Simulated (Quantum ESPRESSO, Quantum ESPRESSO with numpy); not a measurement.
# Carriers in Si, part 2 of 2

How do electrons and holes move in Si? Find the band edges, their curvature and the transport coefficients against doping.

Quantum ESPRESSO 7.5; DFT PBEsol, scalar-relativistic, plane waves, GBRV ultrasoft pseudopotentials.

So far. Step 6 (Bands along a path): On this path the gap is indirect, 0.47 eV, with the valence top at Γ and the conduction bottom between Γ and X. The least direct gap is 2.52 eV. Step 9 (Curvature at the band edges): The refined gap is 0.466 eV, 11 meV under the value on the ground-state mesh, which misses an extremum. The valence top is threefold here, which spin–orbit coupling would split.

### Step 10. Transport from the interpolated bands

Boltzmann transport with one relaxation time: doping only moves the chemical potential, and τ drops out of the Seebeck and Hall coefficients.

This step: DFT PBEsol, scalar-relativistic, plane waves, GBRV ultrasoft pseudopotentials (Quantum ESPRESSO with numpy post-processing).

Numbers from this step:

* hole density-of-states mass at 300 K: 0.96 m_e, all valleys
* electron density-of-states mass at 300 K: 1.07 m_e, all valleys; rough where light
* gap used: 0.4655 eV

Rigid bands, constant relaxation time; rows that the mesh does not resolve are left out; x, y and z agree. Transport, by row, the first 40 of 48 rows:

```
T (K)  doping (cm^-3, + holes)  mu - E_VBM (eV)  S x (uV/K)  sigma/tau x (1/(Ω m s))  kappa_e/tau x (W/(m K s))  S² sigma/tau x (W/(m K² s))  R_H, B along z (cm³/C)  Lorenz number (1e-8 V²/K²)  conductivity mass (m_e)  minority/majority carriers  mean S with tau ~ 1/DOS (uV/K)
  300                 -1.00e21           0.7295       -46.9                  8.15e19                    5.73e14                      1.79e11                -0.00382                        2.35                    0.346                    1.30e-14                           -30.9
  300                 -3.00e20            0.599       -80.6                  2.69e19                    1.90e14                      1.74e11                 -0.0156                        2.35                    0.315                    6.80e-12                           -36.1
  300                 -1.00e20           0.5258      -135.1                  9.63e18                    6.03e13                      1.76e11                 -0.0521                        2.09                    0.293                    3.50e-10                           -93.1
  300                 -3.00e19           0.4758      -224.2                  2.96e18                    1.68e13                      1.49e11                  -0.178                        1.89                    0.286                     8.00e-9                            -184
  300                 -1.00e19           0.4419        -315                  9.90e17                    5.42e12                      9.83e10                  -0.536                        1.82                    0.285                     8.90e-8                          -274.8
  300                 -3.00e18           0.4089      -417.5                  2.98e17                    1.61e12                      5.19e10                   -1.79                         1.8                    0.284                     1.10e-6                          -377.1
  300                 -1.00e18           0.3799      -511.8                  9.92e16                    5.34e11                      2.60e10                   -5.36                        1.79                    0.284                     9.80e-6                          -471.4
  300                 -1.00e17           0.3202      -708.1                  9.94e15                    6.47e10                       4.99e9                   -53.4                        2.17                    0.284                     9.90e-4                          -667.4
  300                  1.00e17           0.1412       722.5                  9.30e15                    6.99e10                       4.86e9                      62                        2.51                    0.303                     9.90e-4                           632.5
  300                  1.00e18           0.0814       526.6                  9.30e16                    5.78e11                      2.58e10                    6.21                        2.07                    0.303                     9.80e-6                           436.4
  300                  3.00e18           0.0523       432.8                  2.80e17                    1.73e12                      5.25e10                    2.06                        2.06                    0.302                     1.10e-6                           343.2
  300                  1.00e19           0.0189       331.8                  9.44e17                    5.73e12                      1.04e11                   0.611                        2.02                    0.299                     8.70e-8                           244.7
  300                  3.00e19          -0.0153       243.8                  2.89e18                    1.68e13                      1.72e11                   0.198                        1.94                    0.292                     7.70e-9                           166.2
  300                  1.00e20          -0.0622       152.9                  9.80e18                    5.43e13                      2.29e11                  0.0555                        1.85                    0.288                    3.80e-10                           109.6
  300                  3.00e20          -0.1303          76                  2.82e19                    1.73e14                      1.63e11                   0.017                        2.04                      0.3                    9.10e-12                            60.8
  300                  1.00e21          -0.2892        33.5                  7.91e19                    5.74e14                      8.90e10                 0.00461                        2.42                    0.356                    5.80e-15                            14.5
  600                 -1.00e21           0.7203       -88.2                  8.10e19                    1.09e15                      6.30e11                -0.00382                        2.24                    0.348                     7.40e-8                             -55
  600                 -3.00e20           0.5764      -149.7                  2.60e19                    3.41e14                      5.83e11                 -0.0148                        2.18                    0.325                     4.00e-6                           -91.6
  600                 -1.00e20            0.489      -223.9                  9.05e18                    1.14e14                      4.54e11                 -0.0478                         2.1                    0.311                     6.50e-5                          -163.3
  600                 -3.00e19           0.4148      -318.7                  2.77e18                    3.59e13                      2.81e11                  -0.163                        2.16                    0.306                     9.10e-4                          -258.7
  600                 -1.00e19           0.3548        -401                  9.41e17                    1.86e13                      1.51e11                  -0.477                         3.3                    0.302                      0.0086                          -341.9
  600                 -3.00e18           0.2954      -412.1                  3.29e17                    2.53e13                      5.59e10                   -1.17                        12.8                        -                       0.084                          -359.6
  600                 -1.00e18           0.2572      -240.7                  1.99e17                    3.78e13                      1.16e10                      -1                        31.6                        -                        0.36                          -207.9
  600                 -1.00e17           0.2338       -25.2                  1.77e17                    4.20e13                       1.13e8                 0.00344                        39.6                        -                         0.9                             -16
  600                  1.00e17           0.2283        30.3                  1.77e17                    4.20e13                       1.63e8                   0.291                        39.5                        -                         0.9                            33.2
  600                  1.00e18           0.2049         245                  2.00e17                    3.76e13                      1.20e10                    1.26                        31.3                        -                        0.36                           222.2
  600                  3.00e18           0.1667       414.7                  3.31e17                    2.47e13                      5.69e10                    1.31                        12.5                        -                       0.084                           367.3
  600                  1.00e19           0.1074       402.4                  9.48e17                    1.68e13                      1.54e11                   0.526                        2.95                      0.3                      0.0086                           347.4
  600                  3.00e19           0.0476       318.9                  2.80e18                    3.04e13                      2.85e11                   0.179                        1.81                    0.302                     9.10e-4                           266.7
  600                  1.00e20          -0.0262       219.5                  9.25e18                    9.58e13                      4.46e11                  0.0526                        1.73                    0.305                     6.60e-5                           177.4
  600                  3.00e20          -0.1147         134                  2.67e19                    3.04e14                      4.80e11                  0.0167                        1.89                    0.316                     4.00e-6                           102.5
  600                  1.00e21          -0.2806        68.1                  7.84e19                    1.07e15                      3.64e11                 0.00464                        2.27                    0.359                     4.80e-8                            36.6
  900                 -1.00e21           0.7035      -123.6                  8.04e19                    1.56e15                      1.23e12                -0.00377                        2.15                     0.35                     1.90e-5                             -81
  900                 -3.00e20            0.541      -199.8                  2.53e19                    4.89e14                      1.01e12                  -0.014                        2.14                    0.334                     5.20e-4                          -138.4
  900                 -1.00e20            0.433      -276.9                  8.76e18                    2.09e14                      6.71e11                 -0.0432                        2.66                    0.324                      0.0062                          -210.8
  900                 -3.00e19           0.3361      -314.5                  3.00e18                    2.07e14                      2.97e11                  -0.113                        7.67                        -                       0.068                          -249.6
  900                 -1.00e19           0.2739      -202.5                  1.73e18                    3.01e14                      7.10e10                  -0.107                        19.3                        -                        0.33                            -151
  900                 -3.00e18           0.2436       -73.8                  1.52e18                    3.35e14                       8.29e9                 -0.0276                        24.5                        -                         0.7                           -39.4
  900                 -1.00e18           0.2345       -28.4                  1.50e18                    3.39e14                       1.21e9                 0.00479                        25.1                        -                        0.89                            -0.7
  900                 -1.00e17           0.2303        -7.5                  1.50e18                    3.39e14                     83600000                  0.0198                        25.1                        -                        0.99                              17
```

Mean of the diagonal. The Seebeck coefficient by p-type doping:

```
p-type doping (cm^-3)  300 K (μV/K)  600 K (μV/K)  900 K (μV/K)
               1.0e17           722          30.3          -2.8
               1.0e18           527           245          18.1
               3.0e18           433           415          63.4
               1.0e19           332           402           191
               3.0e19           244           319           300
               1.0e20           153           220           259
               3.0e20            76           134           177
               1.0e21          33.5          68.1          99.8
```

The density of states by energy, zero at the valence-band maximum; read off at these points:

```
energy (eV)  density of states (states/eV/cell)
      -1.50                                1.30
      -1.40                                1.22
      -1.32                                1.21
      -1.30                                1.06
      -1.24                                1.17
      -1.20                                1.09
      -1.10                               0.798
      -1.00                               0.649
      -0.90                               0.603
      -0.80                               0.479
      -0.70                               0.461
      -0.60                               0.393
      -0.50                               0.316
      -0.40                               0.275
      -0.30                               0.194
      -0.20                               0.173
      -0.10                               0.137
       0.00                               0.009
       0.10                                   0
       0.20                                   0
       0.30                                   0
       0.40                                   0
       0.50                                0.06
       0.60                               0.156
       0.70                               0.299
       0.80                               0.307
       0.90                               0.396
       1.00                                0.44
       1.10                               0.498
       1.20                               0.491
       1.30                               0.585
       1.40                               0.623
       1.50                               0.758
       1.60                               0.827
       1.70                               0.959
       1.80                               0.986
       1.84                                1.17
       1.90                                1.09
       1.94                                1.17
```

The hot, lightly doped rows show conduction by both carriers. Its onset is set by the gap, which a semilocal level does not get right.

Settings: bands on 18×18×18 points, 1247 star functions (5 a point), sums on 108×108×108; no shift of the gap.

The thermal density-of-states mass of electrons, 1.1 mₑ, agrees with 1.1 mₑ from the curvature and the valley count.

### Step 11. Outcome

```json
{"gap": "0.466 eV, indirect", "valence-band maximum": "Γ", "conduction-band minimum": "Γ–X at 0.84", "electron masses (mₑ)": "0.189, 0.189, 0.941", "electron valleys": "6", "hole masses along [100], from the top branch down (mₑ)": "0.26, 0.26, 0.166", "hole masses along [111], from the top branch down (mₑ)": "0.656, 0.656, 0.0936", "Seebeck coefficient at 300 K, n-type 1e19 cm⁻³ (x, y, z)": "-315, -315, -315 µV/K", "Seebeck coefficient at 300 K, p-type 1e19 cm⁻³ (x, y, z)": "332, 332, 332 µV/K"}
```

In words: Si has an indirect gap of 0.47 eV at this level, from Γ to Γ–X at 0.84, with conductivity masses of 0.26 mₑ (from the curvature) for electrons and 0.30 mₑ (thermal average) for holes. The conduction valley is strongly anisotropic: its heaviest mass is 5.0 times its lightest. The valence top is 3-fold degenerate, so holes have several branches whose masses depend on direction. At 1e20 cm⁻³ and 300 K the power factor over τ is larger for holes, by a factor of 1.3; equal relaxation times are assumed, which favours heavy bands. At low doping and high temperature, carriers excited across this gap cut the Seebeck coefficient and raise the Lorenz number. Between 1e17 and 1e18 cm⁻³ the Seebeck coefficient of holes falls by 196 µV/K, the (k/e) ln 10 = 198 µV/K a decade of a non-degenerate gas. Semilocal functionals usually give gaps that are too small, and light masses that are too light along with them. Without spin–orbit coupling the valence top is threefold; the coupling would split off one band and change the heavy-hole masses.

Comparison with the measured values:

| quantity | measured | PBEsol GBRV ultrasoft, Quantum ESPRESSO |
| --- | --- | --- |
| band gap (least gap) (eV) | 1.12 | 0.47 (-0.65 eV) |

Measured values from pmc:6179974 (2018).

How well it matches: The band gap is off by -0.65 eV: a clear miss. Local and semilocal functionals usually give gaps below the measured ones. An optical gap can lie under the band gap by the exciton's binding. Zero-point and thermal motion shift the measured gap.

Wall times in the study that this comes from, which may hold more runs than are used here (Quantum ESPRESSO's pw.x, PBEsol, Si, 2 atoms, cutoff 40 Ry), all on 4 MPI ranks of Arm Neoverse V1, shared host:

| run | k-mesh | dense mesh | runs | wall time |
| --- | --- | --- | --- | --- |
| SCF | 6×6×6 | – | 1 | 1.6 s |
| cell relaxation | 10×10×10 | – | 1 | 6.7 s |
| SCF | 10×10×10 | – | 1 | 2.6 s |
| states at fixed density | 18×18×18 | 18×18×18 | 1 | 8.3 s |
| bands at fixed density | – | – | 4 | 1.6 to 7.5 s each |

Each time is that of one step. Some steps read the files of earlier runs, which need not all be listed here.

[Launcher and loader lines and one remark on files are left out of these logs.]

[Logs are printed without paths, hosts, clocks, repeated set-up lines and the standing remarks that a program may print on its own settings, such as how far it seeks lower states.]

[Hosts, paths, dates, database ids (printed as entryN), source tags and the programs' standing remarks are cut or masked in the printed files.]
